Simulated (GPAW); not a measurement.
CuI (Marshite), treated twice.

The database entry behind the starting cell differs from later determinations by our own check (about 0.15 % long (mineral sample)), so it need not match the best structure at ambient conditions.

Symmetry: F-43m, No. 216, cubic system. The conventional cell has a = 6.063 Å, b = 6.063 Å, c = 6.063 Å, α = 90.00°, β = 90.00°, γ = 90.00°. Cu has 4 I at 2.63 Å nearest. Nearest to I lie 4 Cu at 2.63 Å. Farther neighbours and most contacts between anions are not listed.

```
Cu I
1.0
     0.00000    3.03150    3.03150
     3.03150    0.00000    3.03150
     3.03150    3.03150    0.00000
Cu I
1 1
Direct
  0.25000 0.25000 0.25000
  0.00000 0.00000 0.00000
```

The cell and positions come from the Crystallography Open Database and are kept as given unless a step says otherwise. Spin-orbit coupling is left out unless a run names it.

The first (GPAW, G0W0 on PBE, PAW, 4×4×4 mesh, 305 bands, screening to 180 eV, Godby-Needs plasmon pole) moved the gap on the mesh from 1.14 eV to 1.99 eV.

Q: What gap does the second give (GPAW, one-shot HSE06 on PBE, PAW, 4×4×4 mesh, static)?

2.96 eV, that is +0.97 eV from the first. A hybrid holds a fixed share of exchange, and no screening is computed.

Measured cost of this study's runs, whether or not they are used above (GPAW, CuI, 2 atoms, cutoff 600 eV), all on 4 MPI ranks of Arm Neoverse V1, shared host:

| run | level | k-mesh | bands | screening cutoff | frequencies | wall time |
| --- | --- | --- | --- | --- | --- | --- |
| SCF | PBE | 6×6×6 | – | – | – | 6 s |
| states at fixed density | PBE | 4×4×4 | 667 | – | – | 21 s |
| G0W0 | PBE | 4×4×4 | 305 | 180 eV | plasmon pole | 1.7 min |
| hybrid levels | HSE06 on PBE | 4×4×4 | – | – | – | 3.3 s |

Each time is that of one step. Some steps read the files of earlier runs, which need not all be listed here.

[Paths, hosts, dates, memory and timing lines, banners, echoed tables and standing remarks are left out of the program output.]

[Logs are printed without paths, hosts, clocks, repeated set-up lines and the standing remarks that a program may print on its own settings, such as how far it seeks lower states.]

[Runs of the session that timed out or met a known fault of the program may be left out.]

[Hosts, paths, dates, database ids (printed as entryN), source tags and the programs' standing remarks are cut or masked in the printed files.]
